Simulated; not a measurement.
# The substitutional impurity C_Sn in SnO2 (P4_2/mnm) at charge +1

Wanted: the geometry of C_Sn at charge +1 in SnO2 (P4_2/mnm), and the states that it brings. We take a cell of 72 host atoms with 1 Sn taken out and 1 C put in.

Main program and level: unnamed code; plane-wave PAW DFT, r2SCAN; relaxation and single points of a defect supercell at fixed charge in a uniform background.

**1. The starting structure**

The cell holds 72 atoms: 23 Sn, 48 O and 1 C. Cell: a = 9.516 Å, b = 9.516 Å, c = 9.602 Å, α = 90.0°, β = 90.0°, γ = 90.0°. It derives from SnO2 (space group P4_2/mnm). Nearest the centre at fractional (0.500, 0.500, 0.667): C68 at 0.00 Å, O71 at 2.06 Å, O18 at 2.06 Å, O28 at 2.07 Å, O45 at 2.07 Å, O34 at 2.07 Å, O51 at 2.07 Å, Sn62 at 3.20 Å. The cell carries charge +1.

The host's dielectric constants go in as inputs: (4.60, 4.60, 4.91) for the electrons alone, (13.48, 13.48, 10.42) with the ions, from a response run on this crystal (DFPT, PBEsol) at that run's own cell.

The cell's shortest repeat is 9.5 Å.

The total moment is held at 1 μB.

**2. Relaxation, r2SCAN**

Each atom starts 0.05 Å or so off its site in a random direction: a symmetric start keeps its symmetry, and would miss off-centre moves and Jahn–Teller distortions. Forces are taken at one point at (¼, ¼, ¼). The cell holds 1 electron fewer than the neutral one, with a uniform background that keeps it neutral on the whole. The electron count is odd, so at least one spin is unpaired; this run locks the moment at 1 μB.

The input, qp1_M1.relax/input.yaml:

```yaml
crystal:
  lattice:
    - [9.51550307, 0.0, 0.0]
    - [0.0, 9.51550307, 0.0]
    - [0.0, 0.0, 9.60204439]
  atoms:
    - { symbol: Sn, position: [0.25, 0.25, 0.16666667] }
    - { symbol: Sn, position: [0.0, 0.0, 0.0] }
    - { symbol: O, position: [0.09702862, 0.40297138, 0.16666667] }
    - { symbol: O, position: [0.40297138, 0.09702862, 0.16666667] }
    - { symbol: O, position: [0.15297138, 0.15297138, 0.0] }
    - { symbol: O, position: [0.34702862, 0.34702862, 0.0] }
    - { symbol: Sn, position: [0.25, 0.25, 0.5] }
    - { symbol: Sn, position: [0.0, 0.0, 0.33333333] }
    - { symbol: O, position: [0.09702862, 0.40297138, 0.5] }
    - { symbol: O, position: [0.40297138, 0.09702862, 0.5] }
    - { symbol: O, position: [0.15297138, 0.15297138, 0.33333333] }
    - { symbol: O, position: [0.34702862, 0.34702862, 0.33333333] }
    - { symbol: Sn, position: [0.25, 0.25, 0.83333333] }
    - { symbol: Sn, position: [0.0, 0.0, 0.66666667] }
    - { symbol: O, position: [0.09702862, 0.40297138, 0.83333333] }
    - { symbol: O, position: [0.40297138, 0.09702862, 0.83333333] }
    - { symbol: O, position: [0.15297138, 0.15297138, 0.66666667] }
    - { symbol: O, position: [0.34702862, 0.34702862, 0.66666667] }
    - { symbol: Sn, position: [0.25, 0.75, 0.16666667] }
    - { symbol: Sn, position: [0.0, 0.5, 0.0] }
    - { symbol: O, position: [0.09702862, 0.90297138, 0.16666667] }
    - { symbol: O, position: [0.40297138, 0.59702862, 0.16666667] }
    - { symbol: O, position: [0.15297138, 0.65297138, 0.0] }
    - { symbol: O, position: [0.34702862, 0.84702862, 0.0] }
    - { symbol: Sn, position: [0.25, 0.75, 0.5] }
    - { symbol: Sn, position: [0.0, 0.5, 0.33333333] }
    - { symbol: O, position: [0.09702862, 0.90297138, 0.5] }
    - { symbol: O, position: [0.40297138, 0.59702862, 0.5] }
    - { symbol: O, position: [0.15297138, 0.65297138, 0.33333333] }
    - { symbol: O, position: [0.34702862, 0.84702862, 0.33333333] }
    - { symbol: Sn, position: [0.25, 0.75, 0.83333333] }
    - { symbol: Sn, position: [0.0, 0.5, 0.66666667] }
    - { symbol: O, position: [0.09702862, 0.90297138, 0.83333333] }
    - { symbol: O, position: [0.40297138, 0.59702862, 0.83333333] }
    - { symbol: O, position: [0.15297138, 0.65297138, 0.66666667] }
    - { symbol: O, position: [0.34702862, 0.84702862, 0.66666667] }
    - { symbol: Sn, position: [0.75, 0.25, 0.16666667] }
    - { symbol: Sn, position: [0.5, 0.0, 0.0] }
    - { symbol: O, position: [0.59702862, 0.40297138, 0.16666667] }
    - { symbol: O, position: [0.90297138, 0.09702862, 0.16666667] }
    - { symbol: O, position: [0.65297138, 0.15297138, 0.0] }
    - { symbol: O, position: [0.84702862, 0.34702862, 0.0] }
    - { symbol: Sn, position: [0.75, 0.25, 0.5] }
    - { symbol: Sn, position: [0.5, 0.0, 0.33333333] }
    - { symbol: O, position: [0.59702862, 0.40297138, 0.5] }
    - { symbol: O, position: [0.90297138, 0.09702862, 0.5] }
    - { symbol: O, position: [0.65297138, 0.15297138, 0.33333333] }
    - { symbol: O, position: [0.84702862, 0.34702862, 0.33333333] }
    - { symbol: Sn, position: [0.75, 0.25, 0.83333333] }
    - { symbol: Sn, position: [0.5, 0.0, 0.66666667] }
    - { symbol: O, position: [0.59702862, 0.40297138, 0.83333333] }
    - { symbol: O, position: [0.90297138, 0.09702862, 0.83333333] }
    - { symbol: O, position: [0.65297138, 0.15297138, 0.66666667] }
    - { symbol: O, position: [0.84702862, 0.34702862, 0.66666667] }
    - { symbol: Sn, position: [0.75, 0.75, 0.16666667] }
    - { symbol: Sn, position: [0.5, 0.5, 0.0] }
    - { symbol: O, position: [0.59702862, 0.90297138, 0.16666667] }
    - { symbol: O, position: [0.90297138, 0.59702862, 0.16666667] }
    - { symbol: O, position: [0.65297138, 0.65297138, 0.0] }
    - { symbol: O, position: [0.84702862, 0.84702862, 0.0] }
    - { symbol: Sn, position: [0.75, 0.75, 0.5] }
    - { symbol: Sn, position: [0.5, 0.5, 0.33333333] }
    - { symbol: O, position: [0.59702862, 0.90297138, 0.5] }
    - { symbol: O, position: [0.90297138, 0.59702862, 0.5] }
    - { symbol: O, position: [0.65297138, 0.65297138, 0.33333333] }
    - { symbol: O, position: [0.84702862, 0.84702862, 0.33333333] }
    - { symbol: Sn, position: [0.75, 0.75, 0.83333333] }
    - { symbol: C, position: [0.5, 0.5, 0.66666667] }
    - { symbol: O, position: [0.59702862, 0.90297138, 0.83333333] }
    - { symbol: O, position: [0.90297138, 0.59702862, 0.83333333] }
    - { symbol: O, position: [0.65297138, 0.65297138, 0.66666667] }
    - { symbol: O, position: [0.84702862, 0.84702862, 0.66666667] }
  host:
    repeats: [2, 2, 3]
    atoms:
      - { symbol: Sn, position: [0.5, 0.5, 0.5] }
      - { symbol: Sn, position: [0.0, 0.0, 0.0] }
      - { symbol: O, position: [0.19405723, 0.80594277, 0.5] }
      - { symbol: O, position: [0.80594277, 0.19405723, 0.5] }
      - { symbol: O, position: [0.30594277, 0.30594277, 0.0] }
      - { symbol: O, position: [0.69405723, 0.69405723, 0.0] }
total_charge: 1
basis:
  ecutwfc: 500
  xc_grid: 2
hamiltonian:
  xc: r2scan
  pseudopotentials: { kind: paw, paw: { folder: soft_1 } }
kpoints:
  mp_grid: { grid: [1, 1, 1], shift: [0.25, 0.25, 0.25] }
magnetization:
  spin_polarized: true
  initial_magnetization: 1
  spin_locking: { lock_magnetization: hard }
scf:
  occupations: { method: fixed }
  max_iter: 60
output:
  forces: true
  charged_corrections:
    epsilon: [4.6, 4.6, 4.91]
    static_epsilon: [13.48, 13.48, 10.42]
    defect_position: [0.5, 0.5, 0.666667]
relax:
  f_tol: 0.02
  max_steps: 80
  random_displacement: { amplitude: 0.05, seed: 6029 }
checkpoint:
  write: "../qp1_M1.relax.run"
  compress: false
  write_wavefunctions: true
  write_every: 100000
```

Launch:

```console
$ dft run input.yaml --threads 4 --pin off --max-ram 15073MiB --backend cpu --events-out ev --progress --plain --runs-dir out
```

Numbers of over 12 decimals in the logs are rounded to 6 here.

What it wrote:

```text
[... repeated set-up lines and file paths are left out, and long positions are rounded to six places ...]
Warning: This run holds its total moment fixed (magnetization.spin_locking.lock_magnetization: hard) and mixes its density by anderson or broyden (scf.mixing.algorithm, typed or taken by auto). [...]
Engine: dft, aarch64-unknown-linux-gnu
Pseudopotentials: kind: paw
Pseudopotential: Sn, paw, valence charge 14, recommended cutoff 500 eV (meta_gga), soft_1/Sn.paw
Pseudopotential: O, paw, valence charge 6, recommended cutoff 500 eV (meta_gga), soft_1/O.paw
Pseudopotential: C, paw, valence charge 4, recommended cutoff 500 eV (meta_gga), soft_1/C.paw
Functional definition: r2SCAN
  parameter k0 = 0.174
  parameter k1 = 0.065
  parameter a1 = 4.9479
  exchange = r2scan_x(k0 = k0, k1 = k1, a1 = a1)
  correlation = r2scan_c
Crystal: 72 atoms, lattice volume = 869.415 Å³
Basis set: ecut = 500 eV, 22119 PW (Γ), exchange–correlation on 144×144×144 points (8 copies of the dense FFT grid, shifted against one another)
Bands: 379, of which v1, the nominal top of the filled ones, is band 307 counted from 1 (306 counted from 0)
Symmetry: 1 space group operations
k-points: 1
Non-local potential: Sn, projectors of the file, l = 0: 2, l = 1: 2, l = 2: 2, l = 3: 1
Non-local potential: O, projectors of the file, l = 0: 2, l = 1: 2, l = 2: 1
Non-local potential: C, projectors of the file, l = 0: 2, l = 1: 2, l = 2: 1
PAW form: soft (Blöchl's): semilocal exchange-correlation on the pseudo side does not see the compensation charge
PAW frozen core: Sn, regenerated for the run's functional (the file was generated under x = pbe(κ = 0.804, μ = 0.219515), c = pbe(β = 0.066725))
PAW frozen core: O, regenerated for the run's functional (the file was generated under x = pbe(κ = 0.804, μ = 0.219515), c = pbe(β = 0.066725))
PAW frozen core: C, regenerated for the run's functional (the file was generated under x = pbe(κ = 0.804, μ = 0.219515), c = pbe(β = 0.066725))
PAW one-centre angular grid: Sn, 590 points (default); XC on 160 Gauss nodes
PAW one-centre angular grid: O, 302 points (default); XC on 160 Gauss nodes
PAW one-centre angular grid: C, 302 points (default); XC on 219 of its mesh's 2255 points in the sphere
Initial density: superposition of atomic densities (chi_scale 0.1, normalization cell, long waves kept (reshape's long-wave potential 0.37 eV rms))
Starting moments: Σ|m| = 1 μB on 72 of 72 sites
Initial wavefunctions: pseudopotential atomic-orbital guess
Functional: x = r2scan, c = r2scan; τ floored in thin density (d = 2e-4 eV/Å³)
SCF iter   1: F=—  HF=-166447.258134 eV  |F-HF|=—  |Δ(HF+E_count)|=         —  Δρ=4.72e-2 (↑4.49e-2 ↓4.72e-2)  dr2=7.96e1  dr2_τ=1.65e0  dr2_m=3.58e-1  M=1.000 μB ∫|m|=1.089 μB  β_m=1.20  ethr=3.10e-3  ⟨swp⟩=4.0  Hψ=2428  notcnv=0  defer=140
preconditioner: auto → Resta (q_TF=auto, 2.574 Å⁻¹)  ε∞=3.3  [insulator: Δε(μ)=0.293 eV  Ē_g=20.786 eV  n_scr=250 (ndim 8)  ℏωp=31.2 eV  f_vac=0.000  ε∞_Penn≈3.3]
spin=Collinear: Resta preconditioning applied to the charge; magnetization (m = ρ↑ − ρ↓) channel mixes plain (no charge-response kernel on spin).
SCF iter   2: F=—  HF=-166437.409056 eV  |F-HF|=—  |Δ(HF+E_count)|=    9.85e0  Δρ=2.87e-2 (↑2.82e-2 ↓2.87e-2)  dr2=2.37e1  dr2_τ=1.80e-1  dr2_m=1.51e-1  M=1.000 μB ∫|m|=1.183 μB  β_m=1.20  ethr=3.10e-3  ⟨swp⟩=3.0  Hψ=1167  notcnv=0  defer=138  κ⁻¹=1.0e0(r=1)
SCF iter   3: F=—  HF=-166436.860467 eV  |F-HF|=—  |Δ(HF+E_count)|=   5.49e-1  Δρ=2.07e-2 (↑1.94e-2 ↓2.07e-2)  dr2=1.34e1  dr2_τ=1.47e-1  dr2_m=2.26e-1  M=1.000 μB ∫|m|=1.170 μB  β_m=1.20  ethr=3.10e-3  ⟨swp⟩=2.0  Hψ=1118  notcnv=0  defer=140  κ⁻¹=2.2e-1(r=2)
SCF iter   4: F=—  HF=-166436.846660 eV  |F-HF|=—  |Δ(HF+E_count)|=   1.38e-2  Δρ=1.50e-2 (↑1.50e-2 ↓1.43e-2)  dr2=4.31e0  dr2_τ=6.20e-2  dr2_m=5.28e-2  M=1.000 μB ∫|m|=1.176 μB  β_m=1.20  ethr=2.19e-3  ⟨swp⟩=2.0  Hψ=628  notcnv=0  defer=141  κ⁻¹=4.8e-2(r=3)
SCF iter   5: F=—  HF=-166436.991935 eV  |F-HF|=—  |Δ(HF+E_count)|=   1.45e-1  Δρ=8.33e-3 (↑8.33e-3 ↓8.13e-3)  dr2=1.21e0  dr2_τ=2.04e-2  dr2_m=6.89e-3  M=1.000 μB ∫|m|=1.212 μB  β_m=1.20  ethr=7.03e-4  ⟨swp⟩=2.0  Hψ=824  notcnv=0  defer=141  κ⁻¹=1.3e-2(r=4)
SCF iter   6: F=—  HF=-166437.131807 eV  |F-HF|=—  |Δ(HF+E_count)|=   1.40e-1  Δρ=4.32e-3 (↑2.88e-3 ↓4.32e-3)  dr2=3.13e-1  dr2_τ=7.19e-3  dr2_m=1.61e-2  M=1.000 μB ∫|m|=1.248 μB  β_m=1.20  ethr=1.97e-4  ⟨swp⟩=2.0  Hψ=916  notcnv=0  defer=141  κ⁻¹=3.5e-3(r=5)
SCF iter   7: F=—  HF=-166437.144425 eV  |F-HF|=—  |Δ(HF+E_count)|=   1.26e-2  Δρ=1.99e-3 (↑1.99e-3 ↓1.70e-3)  dr2=8.67e-2  dr2_τ=1.53e-3  dr2_m=2.93e-3  M=1.000 μB ∫|m|=1.250 μB  β_m=1.20  ethr=5.11e-5  ⟨swp⟩=2.0  Hψ=954  notcnv=0  defer=141  κ⁻¹=1.1e-3(r=6)
SCF iter   8: F=—  HF=-166437.174035 eV  |F-HF|=—  |Δ(HF+E_count)|=   2.96e-2  Δρ=1.87e-3 (↑9.18e-4 ↓1.87e-3)  dr2=3.36e-2  dr2_τ=1.11e-3  dr2_m=8.14e-3  M=1.000 μB ∫|m|=1.236 μB  β_m=1.20  ethr=1.41e-5  ⟨swp⟩=2.0  Hψ=920  notcnv=0  defer=141  κ⁻¹=1.6e-4(r=7)
SCF iter   9: F=—  HF=-166437.181275 eV  |F-HF|=—  |Δ(HF+E_count)|=   7.24e-3  Δρ=6.74e-4 (↑5.96e-4 ↓6.74e-4)  dr2=1.06e-2  dr2_τ=1.96e-4  dr2_m=1.01e-4  M=1.000 μB ∫|m|=1.222 μB  β_m=1.20  ethr=5.48e-6  ⟨swp⟩=2.0  Hψ=1096  notcnv=0  defer=141  κ⁻¹=8.1e-5(r=8)
SCF iter  10: F=—  HF=-166437.183567 eV  |F-HF|=—  |Δ(HF+E_count)|=   2.29e-3  Δρ=4.36e-4 (↑4.36e-4 ↓3.77e-4)  dr2=2.30e-3  dr2_τ=8.37e-5  dr2_m=4.82e-4  M=1.000 μB ∫|m|=1.214 μB  β_m=1.20  ethr=1.74e-6  ⟨swp⟩=2.0  Hψ=953  notcnv=0  defer=141  κ⁻¹=2.2e-5(r=8)
SCF iter  11: F=—  HF=-166437.185938 eV  |F-HF|=—  |Δ(HF+E_count)|=   2.37e-3  Δρ=1.95e-4 (↑1.58e-4 ↓1.95e-4)  dr2=5.24e-4  dr2_τ=1.67e-5  dr2_m=5.12e-5  M=1.000 μB ∫|m|=1.214 μB  β_m=1.20  ethr=3.75e-7  ⟨swp⟩=2.0  Hψ=1235  notcnv=0  defer=140  κ⁻¹=3.9e-5(r=8)
SCF iter  12: F=—  HF=-166437.186126 eV  |F-HF|=—  |Δ(HF+E_count)|=   1.88e-4  Δρ=1.02e-4 (↑1.02e-4 ↓8.28e-5)  dr2=3.31e-4  dr2_τ=3.37e-6  dr2_m=7.27e-6  M=1.000 μB ∫|m|=1.215 μB  β_m=1.20  ethr=8.55e-8  ⟨swp⟩=2.0  Hψ=995  notcnv=0  defer=141  κ⁻¹=5.6e-5(r=8)
SCF iter  13: F=—  HF=-166437.186190 eV  |F-HF|=—  |Δ(HF+E_count)|=   6.35e-5  Δρ=4.54e-5 (↑3.91e-5 ↓4.54e-5)  dr2=3.79e-5  dr2_τ=6.88e-7  dr2_m=8.78e-7  M=1.000 μB ∫|m|=1.214 μB  β_m=1.20  ethr=5.41e-8  ⟨swp⟩=2.0  Hψ=843  notcnv=0  defer=140  κ⁻¹=1.5e-5(r=8)
SCF iter  14: F=—  HF=-166437.186201 eV  |F-HF|=—  |Δ(HF+E_count)|=   1.10e-5  Δρ=2.01e-5 (↑1.54e-5 ↓2.01e-5)  dr2=6.57e-6  dr2_τ=1.89e-7  dr2_m=5.70e-7  M=1.000 μB ∫|m|=1.214 μB  β_m=1.20  ethr=1.63e-9  ⟨swp⟩=2.0  Hψ=2231  notcnv=0  κ⁻¹=3.5e-5(r=8)
[...]
SCF iter   6: F=—  HF=-166447.075067 eV  |F-HF|=—  |Δ(HF+E_count)|=   1.09e-3  Δρ=2.29e-5 (↑1.75e-5 ↓2.29e-5)  dr2=1.11e-5  dr2_τ=1.21e-7  dr2_m=4.05e-7  M=1.000 μB ∫|m|=1.151 μB  β_m=1.20  ethr=1.22e-8  ⟨swp⟩=2.0  Hψ=1224  notcnv=0  defer=133  κ⁻¹=5.0e-4(r=5)
SCF iter   7: F=—  HF=-166447.075068 eV  |F-HF|=—  |Δ(HF+E_count)|=   1.58e-6  Δρ=1.19e-5 (↑1.10e-5 ↓1.19e-5)  dr2=3.29e-6  dr2_τ=2.70e-8  dr2_m=1.29e-8  M=1.000 μB ∫|m|=1.151 μB  β_m=1.20  ethr=1.80e-9  ⟨swp⟩=2.0  Hψ=959  notcnv=0  defer=133  κ⁻¹=2.7e-4(r=6)
SCF iter   8: F=—  HF=-166447.075069 eV  |F-HF|=—  |Δ(HF+E_count)|=   3.54e-7  Δρ=4.03e-6 (↑3.61e-6 ↓4.03e-6)  dr2=2.56e-7  dr2_τ=6.50e-9  dr2_m=1.04e-8  M=1.000 μB ∫|m|=1.151 μB  β_m=1.20  ethr=5.37e-10  ⟨swp⟩=2.0  Hψ=1224  notcnv=0  defer=133  κ⁻¹=6.3e-5(r=7)
SCF iter   9: F=—  HF=-166447.075069 eV  |F-HF|=—  |Δ(HF+E_count)|=   1.30e-7  Δρ=2.78e-6 (↑2.57e-6 ↓2.78e-6)  dr2=1.30e-7  dr2_τ=1.98e-9  dr2_m=1.28e-9  M=1.000 μB ∫|m|=1.151 μB  β_m=1.20  ethr=1.63e-11  ⟨swp⟩=4.0  Hψ=2055  notcnv=0  κ⁻¹=8.6e-6(r=8)
SCF iter  10: F=-166447.075069 eV  HF=-166447.075069 eV  |F-HF|=2.46e-8  |Δ(HF+E_count)|=   1.18e-7  Δρ=1.56e-6 (↑1.33e-6 ↓1.56e-6)  dr2=3.91e-8  dr2_τ=5.51e-10  dr2_m=8.71e-10  M=1.000 μB ∫|m|=1.151 μB  ethr=1.63e-11  ⟨swp⟩=3.0  Hψ=1966  notcnv=0
SCF 15 converged in 10 iterations: F = -166447.075069 eV  dr2 = 3.91e-8
relax step  15: F+E_penalty+E_count = -166447.07506890 eV  Δ(F+E_penalty+E_count) = -7.350e-4 eV  max|allowed force component| = 1.932e-2 eV/Å  Δτ_max = 0.0041 Å  (10 SCF iters, accepted)
NSCF: frozen V_eff on 1 k-points
the band table was solved once a step of the walk had ended and its energy, with any forces and stress, was formed, with the checks that follow a solve (3306 applications of the Hamiltonian). They found nothing against the state; [...]
iter 1 solved again at ethr=6.39e-12 eV; its pass at ethr=3.10e-3 eV (dr2=3.92e-8 eV) is discarded
SCF iter   1: F=—  HF=-166447.075069 eV  |F-HF|=—  |Δ(HF+E_count)|=         —  Δρ=1.56e-6 (↑1.33e-6 ↓1.56e-6)  dr2=3.91e-8  dr2_τ=5.51e-10  dr2_m=8.74e-10  M=1.000 μB ∫|m|=1.151 μB  β_m=1.20  ethr=6.39e-12  ⟨swp⟩=1.0  Hψ=2104  notcnv=0
SCF iter   2: F=-166447.075069 eV  HF=-166447.075069 eV  |F-HF|=1.46e-8  |Δ(HF+E_count)|=   1.49e-8  Δρ=1.17e-6 (↑1.03e-6 ↓1.17e-6)  dr2=2.40e-8  dr2_τ=2.29e-10  dr2_m=1.20e-10  M=1.000 μB ∫|m|=1.151 μB  ethr=6.38e-12  ⟨swp⟩=3.0  Hψ=1526  notcnv=0
SCF 16 converged in 2 iterations: F = -166447.075069 eV  dr2 = 2.40e-8
NSCF: frozen V_eff on 1 k-points
the band table was solved once a step of the walk had ended and its energy, with any forces and stress, was formed, with the checks that follow a solve (2417 applications of the Hamiltonian). They found nothing against the state; [...]
SCF converged after 2 iterations
Stability not checked: this state was not tested for a lower state beside it, because the mixer in use, unlike msr1, does not test its closes by its own steps (another_mixer; see scf.mixing.algorithm and scf.lower_state_search)
Magnetization: 1.0000 μB (307.0000 up, 306.0000 down)
Absolute magnetization: 1.1538 μB (∫|ρ↑−ρ↓|, with the PAW one-centre terms)
Spin contamination: 0.0066 ħ² per cell (⟨S²⟩ above its minimum at these occupations)
Per-site moments (μB) at R_I (Å): [(-9.107383797085402e-5, 0.845400), (-9.330120824793403e-6, 0.838834), (0.000327541, 0.850481), [... 69 left out ...]
Free energy (F): -166447.075069 eV
Harris-Foulkes:  -166447.075069 eV  (|F-HF|=1.46e-8)
Internal energy: -166447.075069 eV  (E = F + TS)
E sigma→0 (E₀):  -166447.075069 eV
Fermi energy:    8.689968 (↑ 8.617279, ↓ 8.689968) eV
--- Per-component energies (eV) ---
  E_band       = -2079.425123
  E_kinetic    = 12144.323153
  E_local      = -38413.164282  (includes V_loc(G=0)·N_el)
  E_nonlocal   = 5849.533264
  E_hartree    = 17393.451391
  E_xc         = -6069.805991
  E_vxc        = -6868.315887  (∫ρ·V_xc dr)
  E_paw        = -109218.719452  (= ΣΔE_a)
  E_vpaw       = -10010.586467  (= ΣTr[D̂ρ^β])
  E_aug_tail   = 0.014992  (compensation charges beyond the density's cutoff)
  E_vtau       = 431.868218  (kinetic-family band-sum trace: ∫τ·v_τ [+ j·A + Jᵃ·Aᵃ] dr)
  E_ewald      = -48148.062583
  E_core_change = 15.354440  (= ΣΔE_core)
  E_smearing   = -0.000000  (= −TS)
  E_closure    = -0.000000  (closes the sum)
  E_deformation_potential = 17.290318  (in the stress; not in F)
  Σ components = -166447.075069   (vs F -166447.075069, Δ=0.00e0)
--- Forces (eV/Å), atoms counted from 1 ---
  atom   1  Sn     0.00727101     0.01070904    -0.00143390
  atom   2  Sn     0.00132836     0.00316828    -0.00415284
  [... 15 atoms left out ...]
  atom  18  O     -0.00212890     0.00561922    -0.00137970
  [... 9 atoms left out ...]
  atom  28  O      0.00131505     0.00297030    -0.00109979
  [... 5 atoms left out ...]
  atom  34  O      0.00502359    -0.00459215     0.00768133
  [... 10 atoms left out ...]
  atom  45  O      0.00586810    -0.01166306    -0.01701163
  [... 5 atoms left out ...]
  atom  51  O      0.00101730     0.01853624    -0.01932058
  [... 1 atom left out ...]
  atom  53  O      0.00200185    -0.00325425     0.00401226
  [... 2 atoms left out ...]
  atom  56  Sn     0.00347691     0.00460048     0.01086568
  [... 5 atoms left out ...]
  atom  62  Sn    -0.00810077    -0.00133778    -0.00697745
  [... 5 atoms left out ...]
  atom  68  C     -0.01075012    -0.00214332     0.01304464
  [... 2 atoms left out ...]
  atom  71  O      0.00949232     0.00738573    -0.00019824
  [... 1 atom left out ...]
  max |Σ_I F_I| component: 2.74e-3 eV/Å
--- Charged-cell corrections in eV (Makov–Payne, q = +1.000 e, ε = [13.480, 13.480, 10.420]) ---
  F (periodic)     = -166447.075069  (uncorrected; the corrections below are reported, never added to it)
  E_corr1          = +0.171879  (monopole, q²α_M/2ε̄L, of the cell on which ε is isotropic)
  F Makov-Payne    = -166446.903189  (F + E_corr1; no measured alignment; for a localised charge, not one spread in a band: unchecked)
  no potential alignment in this run, which stands beside a crystal: run the host's input off dft write-host-input, and read the two finished runs by dft place-levels (neither reads a slab, a wire or a sheet, whose cell leaves a vacuum)
--- Band table (eV) ---
  k-point 0 ↑: bands = ["-15.0859", "-13.1755", "-13.1374", "-13.1217", [... 371 left out ...] "20.4710", "20.5199", "20.6153", "20.6262"]
  k-point 0 ↓: bands = ["-15.0857", "-13.1750", "-13.1361", "-13.1215", [... 371 left out ...] "20.4760", "20.5272", "20.6233", "20.6353"]
--- Relaxed structure (15 steps of the walk, 13 accepted, 0 SCFs on fresh bases) ---
  F+E_penalty+E_count = -166447.07506890 eV   max|allowed force component| = 1.932e-2 eV/Å
  atoms:
    - { symbol: Sn, position: [0.250836, 0.250910, 0.165672] }
    - { symbol: Sn, position: [-0.002197, 0.000677, -3.865907731826829e-5] }
    [... 15 atoms left out ...]
    - { symbol: O, position: [0.354710, 0.339409, 0.665567] }
    [... 9 atoms left out ...]
    - { symbol: O, position: [0.394671, 0.594538, 0.495548] }
    [... 5 atoms left out ...]
    - { symbol: O, position: [0.395012, 0.595102, 0.835717] }
    [... 10 atoms left out ...]
    - { symbol: O, position: [0.618497, 0.426909, 0.547799] }
    [... 5 atoms left out ...]
    - { symbol: O, position: [0.618567, 0.426809, 0.784390] }
    [... 1 atom left out ...]
    - { symbol: O, position: [0.653451, 0.149971, 0.665747] }
    [... 2 atoms left out ...]
    - { symbol: Sn, position: [0.485617, 0.511742, -0.002964] }
    [... 5 atoms left out ...]
    - { symbol: Sn, position: [0.485695, 0.511681, 0.334044] }
    [... 5 atoms left out ...]
    - { symbol: C, position: [0.625502, 0.490562, 0.666045] }
    [... 2 atoms left out ...]
    - { symbol: O, position: [0.648718, 0.626041, 0.665959] }
    [... 1 atom left out ...]
```

Wall time 22 min (4 threads of Arm Neoverse V1, shared host); peak memory 4.8 GiB.

(Part 1 of 2 ends here.)

[Logs are printed without paths, hosts, clocks, repeated set-up lines and the standing remarks that a program may print on its own settings, such as how far it seeks lower states.]

[Hosts, paths, dates, database ids (printed as entryN), source tags and the programs' standing remarks are cut or masked in the printed files.]

[A defect's name tells the site on which it was built; relaxed atoms can leave that site.]

[For some hosts the program warned that the k-mesh of the response run may be too coarse for force constants and the static dielectric constant; such warnings are not shown here.]
